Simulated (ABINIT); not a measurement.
LiCl (Fm-3m), treated twice.

```
Li Cl
1.0
     0.00000    2.57150    2.57150
     2.57150    0.00000    2.57150
     2.57150    2.57150    0.00000
Li Cl
1 1
Cartesian
  0.0000 0.0000 0.0000
  2.5715 2.5715 2.5715
```

The cell and positions come from the Crystallography Open Database and are kept as given unless a step says otherwise.

The first (ABINIT, G0W0 on PBE, norm-conserving files, 4×4×4 mesh, 256 bands, screening to 261.2 eV, Godby-Needs plasmon pole) moved the gap on the mesh from 6.28 eV to 9.02 eV.

Q: What gap does the second give (ABINIT, evGW on PBE, norm-conserving files, 4×4×4 mesh, 256 bands, screening to 261.2 eV, Godby-Needs plasmon pole, carried to self-consistency)?

10.16 eV, that is +1.14 eV from the first. Updating W too weakens the screening and widens the gap further.

The 4×4×4 mesh is coarse for this cell, which bears on the long-range parts of exchange and screening.

In the updated screening the q = 0 part is built from Kohn-Sham bands under a rigid shift, the other q from the quasiparticle levels.

Wall times in the study that this comes from, which may hold more runs than are used here (ABINIT, PBE, LiCl, 2 atoms, cutoff 33 Ha), all on 4 MPI ranks of Arm Neoverse V1, shared host:

| run | k-mesh | bands | screening cutoff | frequencies | runs | wall time |
| --- | --- | --- | --- | --- | --- | --- |
| SCF | 8×8×8 | – | – | – | 1 | 6.3 s |
| states at fixed density | 4×4×4 | 264 | – | – | 1 | 17 s |
| screening | 4×4×4 | 256 | 9.6 Ha | plasmon pole | 1 | 34 s |
| G0W0 self-energy | 4×4×4 | 256 | 9.6 Ha | plasmon pole | 1 | 21 s |
| screening, one cycle | 4×4×4 | 256 | 9.6 Ha | plasmon pole | 6 | 5.3 to 32 s each |
| evGW self-energy, one cycle | 4×4×4 | 256 | 9.6 Ha | plasmon pole | 3 | 9.3 to 9.4 min each |

Each time is that of one step. Some steps read the files of earlier runs, which need not all be listed here.

[Paths, hosts, dates, memory and timing lines, banners, echoed tables and standing remarks are left out of the program output.]

[Logs are printed without paths, hosts, clocks, repeated set-up lines and the standing remarks that a program may print on its own settings, such as how far it seeks lower states.]

[Runs of the session that timed out or met a known fault of the program may be left out.]

[Hosts, paths, dates, database ids (printed as entryN), source tags and the programs' standing remarks are cut or masked in the printed files.]

[G0W0 gaps are taken among the corrected bands and points alone; a level outside them can change the order at an edge.]

[Where the unnamed code stands beside ABINIT at settings called matched, ABINIT's density can come from a denser mesh and the files from another edition; pairs whose starting gaps differed by over 0.03 eV were left out, so agreement reads better than it is.]
